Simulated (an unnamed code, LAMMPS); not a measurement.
## A ladder of settings on glassy B2O3 (85 atoms)

One fixed geometry of glassy B2O3 (85 atoms) is solved on a ladder of settings. A setting counts as converged where the r.m.s. difference of forces stays under 1 % of the r.m.s. force.

Method: Kohn-Sham DFT, PBE, PAW (set soft_2), plane waves, in the unnamed code.

**Experiments to compare with.** In-situ synchrotron X-ray diffraction of B2O3 glass under compression gave the average B-O distance from the total correlation function, which stays virtually unchanged from ambient pressure up to 5 GPa (“Nature of Structural Transformations in the B2O3 Glass under High   Pressure”, 2008, arxiv:0805.1828): nearest B–O distance 1.35 Å.

**1. The structure**

The cell holds 85 atoms: 34 B and 51 O. Its edges and angles: a = 10.297 Å, b = 10.297 Å, c = 10.297 Å, α = 90.0°, β = 90.0°, γ = 90.0°. 85 atoms (34 B, 51 O) placed at random at 1.8 g/cm³, melted at 3000 K for 20 ps at fixed volume with the Buckingham and Coulomb pair potential of Guillot and Sator (Geochim. Cosmochim. Acta 71, 1249 (2007)) with the boron terms of Wang et al. (J. Non-Cryst. Solids 498, 294 (2018)). Quenched from 3000 K to 300 K at 10 K/ps and fixed volume, held 5 ps.

What the set-up can't give: The quench rate of 10 K/ps far exceeds what a furnace or splat quench reaches, so expect more defects and frozen-in strain than in a real sample. The starting topology of bonds comes from the classical model, and needn't be the one that DFT or experiment would give. Only the Γ point is sampled in the main run, in a cell whose shortest periodic width is 10 Å.

**2. Making the structure**

A classical potential supplies the starting structure, since it reaches far longer times than DFT.

This step: classical MD, Buckingham and Coulomb pair potential of Guillot and Sator (Geochim. Cosmochim. Acta 71, 1249 (2007)) with the boron terms of Wang et al. (J. Non-Cryst. Solids 498, 294 (2018)) (LAMMPS 22 Jul 2025 - Update 4).

Contents of in.lmp:

```
# melt-quench of B34O51
units metal
atom_style charge
boundary p p p
region box block 0 10.2971 0 10.2971 0 10.2971
create_box 2 box
mass 1 10.8100   # B
mass 2 15.9990   # O
create_atoms 1 random 34 137984 NULL overlap 1.5 maxtry 2000
create_atoms 2 random 51 137991 NULL overlap 1.5 maxtry 2000
pair_style buck/coul/long 9.0
pair_coeff * * 0.0 1.0 0.0
pair_coeff 1 2 206941.81 0.124 35.0018   # B-O
pair_coeff 2 2 9022.79 0.265 85.0921   # O-O
pair_coeff 1 1 484.40 0.35 0.0   # B-B
set type 1 charge 1.4175
set type 2 charge -0.945
kspace_style pppm 1.0e-4
neigh_modify delay 0 every 1 check yes
thermo_style custom step time temp pe press density
thermo_modify norm yes
timestep 0.001
thermo 100
min_style cg
minimize 1e-4 1e-4 200 2000
reset_timestep 0
velocity all create 3000 137985 mom yes dist gaussian
fix lim all nve/limit 0.05
fix lan all langevin 3000 3000 0.1 137986 zero yes
thermo 500
run 1000 post no
unfix lim
unfix lan
thermo 3333
fix md all nvt temp 3000 3000 0.1
run 20000 post no
unfix md
thermo 27000
fix md all nvt temp 3000 300 0.1
run 270000 post no
unfix md
thermo 2500
fix md all nvt temp 300 300 0.1
run 5000 post no
unfix md
write_dump all custom glass.dump id type xs ys zs modify sort id
```

Started as:

```
lmp -in in.lmp -log none -nocite
```

Numbers of over 12 decimals in the logs are rounded to 6 here.

What it wrote:

```text
LAMMPS (22 Jul 2025 - Update 4)
Created orthogonal box = (0 0 0) to (10.2971 10.2971 10.2971)
Created 34 atoms
Created 51 atoms
PPPM initialization ...
  G vector (1/distance) = 0.33058029
  grid = 9 9 9
  estimated relative force accuracy = 5.0417077e-05
   Step          Time           Temp          PotEng         Press         Density
         0   0              0              0.45516696     1106374.6      1.7999834
        79   0.079          0             -11.464372     -40717.696      1.7999834
Minimization stats:
  Stopping criterion = energy tolerance
  Energy initial, next-to-last, final =
     0.455166961087362  -11.4633371042565  -11.4643718070036
  Force two-norm initial, final = 400.72672 3.9840205
  Iterations, force evaluations = 79 120
   Step          Time           Temp          PotEng         Press         Density
[... 7 lines left out ...]
      6666   6.666          3072.2864     -11.4491        3927.4455      1.7999834
      9999   9.999          2760.5806     -11.476064      25482.823      1.7999834
     13332   13.332         3059.9327     -11.390267     -16293.719      1.7999834
     16665   16.665         3114.7872     -11.437664     -30498.896      1.7999834
     19998   19.998         3189.4299     -11.440553      8680.3079      1.7999834
[... 1 line left out ...]
   Step          Time           Temp          PotEng         Press         Density
[... 12 lines left out ...]
   Step          Time           Temp          PotEng         Press         Density
    291000   291            314.4676      -11.843022     -22306.831      1.7999834
    292500   292.5          283.75485     -11.842695      7495.3291      1.7999834
    295000   295            303.95147     -11.842578     -17810.067      1.7999834
    296000   296            295.33793     -11.843095     -6861.8036      1.7999834
```

**3. Plane-wave single point**

The first run fixes the reference, at a cutoff of 420 eV.

Contents of input.yaml:

```yaml
crystal:
  lattice:
    - [10.2971, 0.0, 0.0]
    - [0.0, 10.2971, 0.0]
    - [0.0, 0.0, 10.2971]
  atoms:
    - { symbol: B, position: [0.79601, 0.58666, 0.85421] }
    - { symbol: B, position: [0.26977, 0.79406, 0.38595] }
    - { symbol: B, position: [0.25168, 0.9168, 0.89472] }
    - { symbol: B, position: [0.03225, 0.86432, 0.76776] }
    - { symbol: B, position: [0.90635, 0.75321, 0.56053] }
    - { symbol: B, position: [0.42521, 0.9606, 0.51684] }
    - { symbol: B, position: [0.71257, 0.32957, 0.52085] }
    - { symbol: B, position: [0.07466, 0.39996, 0.19325] }
    - { symbol: B, position: [0.78262, 0.19308, 0.95537] }
    - { symbol: B, position: [0.90302, 0.58201, 0.29575] }
    - { symbol: B, position: [0.68304, 0.20043, 0.30079] }
    - { symbol: B, position: [0.87291, 0.0979, 0.64] }
    - { symbol: B, position: [0.51702, 0.09023, 0.14273] }
    - { symbol: B, position: [0.50415, 0.57732, 0.48138] }
    - { symbol: B, position: [0.54253, 0.83969, 0.23698] }
    - { symbol: B, position: [0.61027, 0.7794, 0.85877] }
    - { symbol: B, position: [0.44818, 0.68441, 0.04614] }
    - { symbol: B, position: [0.23298, 0.14048, 0.51723] }
    - { symbol: B, position: [0.22366, 0.53893, 0.02224] }
    - { symbol: B, position: [0.26174, 0.60973, 0.56332] }
    - { symbol: B, position: [0.61992, 0.22946, 0.7456] }
    - { symbol: B, position: [0.1348, 0.49443, 0.77104] }
    - { symbol: B, position: [0.66834, 0.77498, 0.46561] }
    - { symbol: B, position: [0.87574, 0.51816, 0.60983] }
    - { symbol: B, position: [0.63751, 0.96545, 0.67498] }
    - { symbol: B, position: [0.44416, 0.09458, 0.88747] }
    - { symbol: B, position: [0.65505, 0.49924, 0.2846] }
    - { symbol: B, position: [0.86266, 0.03275, 0.38438] }
    - { symbol: B, position: [0.75099, 0.42239, 0.05907] }
    - { symbol: B, position: [0.21137, 0.91937, 0.15722] }
    - { symbol: B, position: [0.0726, 0.24144, 0.69625] }
    - { symbol: B, position: [0.14747, 0.15747, 0.26028] }
    - { symbol: B, position: [0.87984, 0.9486, 0.97721] }
    - { symbol: B, position: [0.9209, 0.8379, 0.22321] }
    - { symbol: O, position: [0.16163, 0.87455, 0.80054] }
    - { symbol: O, position: [0.80002, 0.29453, 0.04727] }
    - { symbol: O, position: [0.2194, 0.69957, 0.46323] }
    - { symbol: O, position: [0.82471, 0.06906, 0.97978] }
    - { symbol: O, position: [0.51172, 0.16902, 0.79496] }
    - { symbol: O, position: [0.63629, 0.2783, 0.61789] }
    - { symbol: O, position: [0.78138, 0.51288, 0.96718] }
    - { symbol: O, position: [0.48219, 0.10614, 0.01852] }
    - { symbol: O, position: [0.98775, 0.82463, 0.64283] }
    - { symbol: O, position: [0.34577, 0.06686, 0.54457] }
    - { symbol: O, position: [0.93991, 0.8951, 0.86314] }
    - { symbol: O, position: [0.50406, 0.96583, 0.19635] }
    - { symbol: O, position: [0.71463, 0.23764, 0.84807] }
    - { symbol: O, position: [0.34381, 0.59794, 0.03454] }
    - { symbol: O, position: [0.50935, 0.74402, 0.93856] }
    - { symbol: O, position: [0.17351, 0.04721, 0.18517] }
    - { symbol: O, position: [0.74704, 0.05041, 0.66885] }
    - { symbol: O, position: [0.71494, 0.69715, 0.84994] }
    - { symbol: O, position: [0.1946, 0.15824, 0.38836] }
    - { symbol: O, position: [0.8584, 0.54166, 0.74563] }
    - { symbol: O, position: [0.94614, 0.70858, 0.25359] }
    - { symbol: O, position: [0.08483, 0.36866, 0.74807] }
    - { symbol: O, position: [0.81497, 0.41109, 0.5608] }
    - { symbol: O, position: [0.16828, 0.47104, 0.12575] }
    - { symbol: O, position: [0.76994, 0.09638, 0.31071] }
    - { symbol: O, position: [0.96041, 0.16666, 0.71317] }
    - { symbol: O, position: [0.89532, 0.08294, 0.50394] }
    - { symbol: O, position: [0.4906, 0.73624, 0.1663] }
    - { symbol: O, position: [0.08702, 0.2657, 0.2078] }
    - { symbol: O, position: [0.1748, 0.19668, 0.62438] }
    - { symbol: O, position: [0.6895, 0.29807, 0.39227] }
    - { symbol: O, position: [0.55227, 0.94897, 0.57175] }
    - { symbol: O, position: [0.16498, 0.53877, 0.89643] }
    - { symbol: O, position: [0.33925, 0.0158, 0.86203] }
    - { symbol: O, position: [0.21846, 0.83092, 0.26234] }
    - { symbol: O, position: [0.78448, 0.80149, 0.52367] }
    - { symbol: O, position: [0.66179, 0.4513, 0.15739] }
    - { symbol: O, position: [0.37747, 0.86074, 0.43664] }
    - { symbol: O, position: [0.76932, 0.56179, 0.31545] }
    - { symbol: O, position: [0.58972, 0.67717, 0.52175] }
    - { symbol: O, position: [0.55116, 0.50915, 0.37532] }
    - { symbol: O, position: [0.97902, 0.46976, 0.26167] }
    - { symbol: O, position: [0.92254, 0.62154, 0.53906] }
    - { symbol: O, position: [0.38857, 0.56194, 0.54963] }
    - { symbol: O, position: [0.89043, 0.87792, 0.09622] }
    - { symbol: O, position: [0.63454, 0.81597, 0.33759] }
    - { symbol: O, position: [0.5787, 0.18397, 0.21389] }
    - { symbol: O, position: [0.92937, 0.93458, 0.31299] }
    - { symbol: O, position: [0.23326, 0.88219, 0.02652] }
    - { symbol: O, position: [0.60463, 0.89241, 0.7823] }
    - { symbol: O, position: [0.17807, 0.56705, 0.66201] }
kpoints:
  mp_grid: { grid: [1, 1, 1] }
hamiltonian:
  xc: pbe
scf:
  occupations: { method: fixed }
output:
  forces: true
  stress: true
  populations: true
  dos:
    method: { smearing: { sigma: 0.08 } }
    de: 0.1
    projected: { site_lists: { B: [B], O: [O] } }
  eigenvalues: true
  write_density: true
  write_potential: true
  volumetric_format: npy
```

Started as:

```
dft run input.yaml --threads 4 --pin off --max-ram 8192MiB --backend cpu --events-out ev --progress --plain --runs-dir out
```

What it wrote:

```text
Engine: dft, aarch64-unknown-linux-gnu
Pseudopotentials: kind: paw
Pseudopotential: B, paw, valence charge 3, recommended cutoff 420 eV (normal), B.paw
Pseudopotential: O, paw, valence charge 6, recommended cutoff 420 eV (normal), O.paw
Functional definition: PBE
  parameter kappa = 0.804
  parameter beta = 0.066725
  exchange = pbe_x(kappa = kappa, mu = beta*pi^2/3)
  correlation = pbe_c(beta = beta)
Crystal: 85 atoms, lattice volume = 1091.804 Å³
Basis set: ecut = 420 eV, 21367 PW (Γ), exchange–correlation on 144×144×144 points (8 copies of the dense FFT grid, shifted against one another)
Bands: 289, of which v1, the nominal top of the filled ones, is band 204 counted from 1 (203 counted from 0)
Symmetry: 1 space group operations
Space group: P1 (ITA 1), of the structure as read, at distance tolerance 1.0e-4 Å
k-points: 1
Non-local potential: B, projectors of the file, l = 0: 2, l = 1: 2, l = 2: 1
Non-local potential: O, projectors of the file, l = 0: 2, l = 1: 2, l = 2: 1
PAW form: soft (Blöchl's): semilocal exchange-correlation on the pseudo side does not see the compensation charge
PAW one-centre angular grid: B, 110 points (default); XC on 64 Gauss nodes
PAW one-centre angular grid: O, 110 points (default); XC on 64 Gauss nodes
Initial density: superposition of atomic densities (neutral atoms: chi_scale 0, normalization atom), corrected by the library's trained network
Initial wavefunctions: pseudopotential atomic-orbital guess
Functional: x = pbe(κ = 0.804, μ = 0.219515), c = pbe(β = 0.066725)
SCF iter   1: F=—  HF=-34301.476675 eV  |F-HF|=—  |Δ(HF+E_count)|=         —  Δρ=4.06e-3  dr2=1.44e-1  ethr=1.77e-3  ⟨swp⟩=5.0  Hψ=992  notcnv=0  defer=80
preconditioner: auto → Resta (q_TF=auto, 2.315 Å⁻¹)  ε∞=2.9  [insulator: Δε(μ)=4.722 eV  Ē_g=16.385 eV  n_scr=250 (ndim 8)  ℏωp=22.7 eV  f_vac=0.239  ε∞_Penn≈2.9]
SCF iter   2: F=—  HF=-34301.480580 eV  |F-HF|=—  |Δ(HF+E_count)|=   3.91e-3  Δρ=1.83e-3  dr2=2.11e-2  ethr=3.54e-5  ⟨swp⟩=2.0  Hψ=539  notcnv=0  defer=83
SCF iter   3: F=—  HF=-34301.486999 eV  |F-HF|=—  |Δ(HF+E_count)|=   6.42e-3  Δρ=7.36e-4  dr2=5.57e-3  ethr=5.16e-6  ⟨swp⟩=2.0  Hψ=310  notcnv=0  defer=83
SCF iter   4: F=—  HF=-34301.487971 eV  |F-HF|=—  |Δ(HF+E_count)|=   9.72e-4  Δρ=1.89e-4  dr2=3.78e-4  ethr=1.37e-6  ⟨swp⟩=2.0  Hψ=365  notcnv=0  defer=83
SCF iter   5: F=—  HF=-34301.487997 eV  |F-HF|=—  |Δ(HF+E_count)|=   2.60e-5  Δρ=8.80e-5  dr2=7.44e-5  ethr=9.26e-8  ⟨swp⟩=2.0  Hψ=382  notcnv=0  defer=83
SCF iter   6: F=—  HF=-34301.489584 eV  |F-HF|=—  |Δ(HF+E_count)|=   1.59e-3  Δρ=2.18e-5  dr2=5.87e-6  ethr=1.82e-8  ⟨swp⟩=2.0  Hψ=442  notcnv=0  defer=83
SCF iter   7: F=—  HF=-34301.489584 eV  |F-HF|=—  |Δ(HF+E_count)|=   2.29e-7  Δρ=1.13e-5  dr2=1.23e-6  ethr=1.44e-9  ⟨swp⟩=2.0  Hψ=376  notcnv=0  defer=83
SCF iter   8: F=—  HF=-34301.489584 eV  |F-HF|=—  |Δ(HF+E_count)|=   3.18e-7  Δρ=4.29e-6  dr2=1.85e-7  ethr=3.01e-10  ⟨swp⟩=2.0  Hψ=414  notcnv=0  defer=83
SCF iter   9: F=-34301.489584 eV  HF=-34301.489584 eV  |F-HF|=1.01e-8  |Δ(HF+E_count)|=   5.63e-8  Δρ=1.01e-6  dr2=1.52e-8  ethr=2.45e-11  ⟨swp⟩=24.0  Hψ=2673  notcnv=0
SCF 1 converged in 9 iterations: F = -34301.489584 eV  dr2 = 1.52e-8
  greatest PAW one-centre occupation: 0.860 electrons in one spin orbital (limit 2), on the O atom at site 76 (counted from 0), in its partial waves of l = 0
WARN: The input density's exchange-correlation potential varies sharply where the density is thin. Do not read a vacuum level from v_tot or v_xc, or from such a field of the output density. On a cell that repeats whose density bears no net charge and no dipole along the vacuum's axis use v_es (v_loc + v_h of the components); [...]
SCF converged after 9 iterations
Free energy (F): -34301.489584 eV
Harris-Foulkes:  -34301.489584 eV  (|F-HF|=1.01e-8)
Internal energy: -34301.489584 eV  (E = F + TS)
E sigma→0 (E₀):  -34301.489584 eV
Fermi energy:    0.650616 eV
--- Per-component energies (eV) ---
  E_band       = -2914.903781
  E_kinetic    = 10543.518553
  E_local      = -33567.226378  (includes V_loc(G=0)·N_el)
  E_nonlocal   = 2842.971695
  E_hartree    = 12608.879229
  E_xc         = -4772.022972
  E_vxc        = -5986.420620  (∫ρ·V_xc dr)
  E_paw        = -10779.878521  (= ΣΔE_a)
  E_vpaw       = -1965.637308  (= ΣTr[D̂ρ^β])
  E_aug_tail   = 0.130805  (compensation charges beyond the density's cutoff)
  E_ewald      = -11177.861996
  E_smearing   = -0.000000  (= −TS)
  E_closure    = 0.000000  (closes the sum)
  Σ components = -34301.489584   (vs F -34301.489584, Δ=0.00e0)
--- Forces (eV/Å), atoms counted from 1 ---
  atom   1  B     -2.36289345    -0.35789290     0.33459709
  atom   2  B      0.21182386     1.57745052    -0.68723143
  atom   3  B     -1.24781797     1.59209187     1.21633951
  atom   4  B     -1.13583435    -0.15434467     0.69164514
  atom   5  B     -1.24734351     0.41878222     2.03813585
  atom   6  B     -0.71737086     0.01203771     0.05140036
  atom   7  B      0.88801700     0.08909110     0.82210665
  atom   8  B      0.19675658     1.06863128     1.02558943
  atom   9  B     -0.80058678     1.90802810    -0.14509496
  atom  10  B     -0.53398925     0.01119035    -3.08214258
  atom  11  B     -0.55400166    -2.48653755     0.51180602
  atom  12  B     -1.21273865    -0.85802844    -2.69203638
  atom  13  B      1.33975971    -1.82244191     0.94853017
  atom  14  B      1.48653214     2.00648850    -0.59797208
[...]
atom  84  O      0.39922677    -0.40260293     1.01663916
  atom  85  O      0.39970513     0.22973255    -0.41392322
  max |Σ_I F_I| component: 3.44e-5 eV/Å
--- Stress (GPa, compression-positive) ---
       -7.905078      -1.253119      -0.157417
       -1.253116      -8.532027       0.385494
       -0.157424       0.385496     -12.785455
  P = ⅓ Tr σ = -9.7409 GPa (-97.409 kbar)
--- Band table (eV) ---
  k-point 0: bands = ["-19.7369", "-19.5399", "-19.4058", "-19.3358", [... 273 levels ...], "11.9731", "12.0743", "12.1173", "12.1774", "12.2165", "12.3064", "12.3605", "12.3912", "12.4630", "12.5043", "12.5312", "12.6185"]
--- Löwdin populations: 85 sites ---
  site symbol       q [e]
     0      B      2.3145
     1      B      2.3231
     2      B      2.2874
[...]
84      O      6.3784
  spilling = 0.009036 (of n_electrons = 408.000000)
```

The job ended after 13 s (4 threads of Arm Neoverse V1, shared host; peak memory 1.2 GiB; 48 s of CPU time).

The program notes that the exchange-correlation potential is rough where the density is thin.

The run gave:

| Property | Result |
| --- | --- |
| free energy | -34301.4896 eV |
| free energy per atom | -403.5469 eV/atom |
| SCF cycles | 9 |
| pressure | -9.741 GPa |
| r.m.s. force component | 0.8924 eV/Å |
| longest force | 3.481 eV/Å |
| Fermi energy | 0.6506 eV |
| gap (highest filled to lowest empty level) | 4.747 eV |
| spilling of the projection | 0.009036 |

The r.m.s. force component of 0.89 eV/Å and the pressure of -9.7 GPa set the scale for the differences below.

**4. Cutoff 250 eV**

A lower cutoff means fewer plane waves; the question is what that does to the forces. It goes from 420 to 250 eV.

input.yaml, the sections that differ from step 3:

```yaml
output:
  forces: true
  stress: true
  populations: true
  dos:
    method: { smearing: { sigma: 0.15 } }
    de: 0.1
    projected: { site_lists: { B: [B], O: [O] } }
  eigenvalues: true
basis:
  ecutwfc: "250 eV"
# crystal, kpoints, hamiltonian, scf: as in step 3
```

What it wrote:

```text
Warning: basis.ecutwfc = 250 eV is below the records' recommended 420 eV, and the density's cutoff is lower with it unless basis.ecutrho_ratio is high enough to keep the records' density cutoff: compare with a run at a higher cutoff
[...]
Crystal: 85 atoms, lattice volume = 1091.804 Å³
Basis set: ecut = 250 eV, 9795 PW (Γ), exchange–correlation on 108×108×108 points (8 copies of the dense FFT grid, shifted against one another)
Bands: 289, of which v1, the nominal top of the filled ones, is band 204 counted from 1 (203 counted from 0)
Symmetry: 1 space group operations
[...]
k-points: 1
[...]
SCF iter   1: F=—  HF=-34199.381993 eV  |F-HF|=—  |Δ(HF+E_count)|=         —  Δρ=5.31e-2  dr2=1.02e1  ethr=1.77e-3  ⟨swp⟩=5.0  Hψ=980  notcnv=0  defer=83
[...]
SCF iter  10: F=-34196.947169 eV  HF=-34196.947169 eV  |F-HF|=2.79e-8  |Δ(HF+E_count)|=   2.66e-8  Δρ=2.08e-6  dr2=4.39e-8  ethr=2.45e-11  ⟨swp⟩=4.0  Hψ=778  notcnv=0
SCF 1 converged in 10 iterations: F = -34196.947169 eV  dr2 = 4.39e-8
[...]
SCF converged after 10 iterations
Free energy (F): -34196.947169 eV
[...]
Internal energy: -34196.947169 eV  (E = F + TS)
E sigma→0 (E₀):  -34196.947169 eV
Fermi energy:    0.703508 eV
[...]
--- Forces (eV/Å), atoms counted from 1 ---
  atom   1  B     -2.25437229    -0.34208296     0.32783229
  atom   2  B      0.18322036     1.53874790    -0.72140088
  atom   3  B     -1.16016442     1.52649918     1.21313792
  atom   4  B     -1.08857321    -0.16256458     0.66601638
  atom   5  B     -1.14707245     0.45009595     1.96368509
  atom   6  B     -0.70157110     0.03025797     0.02758619
  atom   7  B      0.86425973     0.13226349     0.76966175
  atom   8  B      0.16086607     1.04355917     0.96865477
  atom   9  B     -0.75128602     1.77159539    -0.18292014
  atom  10  B     -0.45565765     0.04931012    -2.82284844
  atom  11  B     -0.50357530    -2.35794743     0.44943267
  atom  12  B     -1.13743555    -0.86908298    -2.55536168
  atom  13  B      1.25237957    -1.73978541     0.84222993
  atom  14  B      1.38432906     1.91030410    -0.59964190
[...]
atom  84  O      0.16591488    -0.11652073     1.13674271
  atom  85  O      0.17988585     0.38691688    -0.47903159
  max |Σ_I F_I| component: 6.61e-5 eV/Å
--- Stress (GPa, compression-positive) ---
       -4.180873      -0.836403       0.028322
       -0.836400      -4.163241       0.345112
        0.028318       0.345114      -7.462107
  P = ⅓ Tr σ = -5.2687 GPa (-52.687 kbar)
--- Band table (eV) ---
[...]
--- Löwdin populations: 85 sites ---
  site symbol       q [e]
     0      B      2.2781
     1      B      2.2884
     2      B      2.2521
[...]
84      O      6.4048
  spilling = 0.008659 (of n_electrons = 408.000000)
```

Wall time 6.7 s (4 threads); peak memory 0.7 GiB; 25 s of CPU time.

The program notes that the cutoff lies under the one recommended for these potentials.

Forces differ from the reference by 164 meV/Å r.m.s., 18 % of their size, far over a tolerance of 1 %; the energy by +1230 meV/atom, the pressure by +4.5 GPa and the gap by -0.055 eV. The setting is coarser than the default on purpose.

[end of part 1 of 4]

[Logs are printed without paths, hosts, clocks, repeated set-up lines and the standing remarks that a program may print on its own settings, such as how far it seeks lower states.]

[Hosts, paths, dates, database ids (printed as entryN), source tags and the programs' standing remarks are cut or masked in the printed files.]
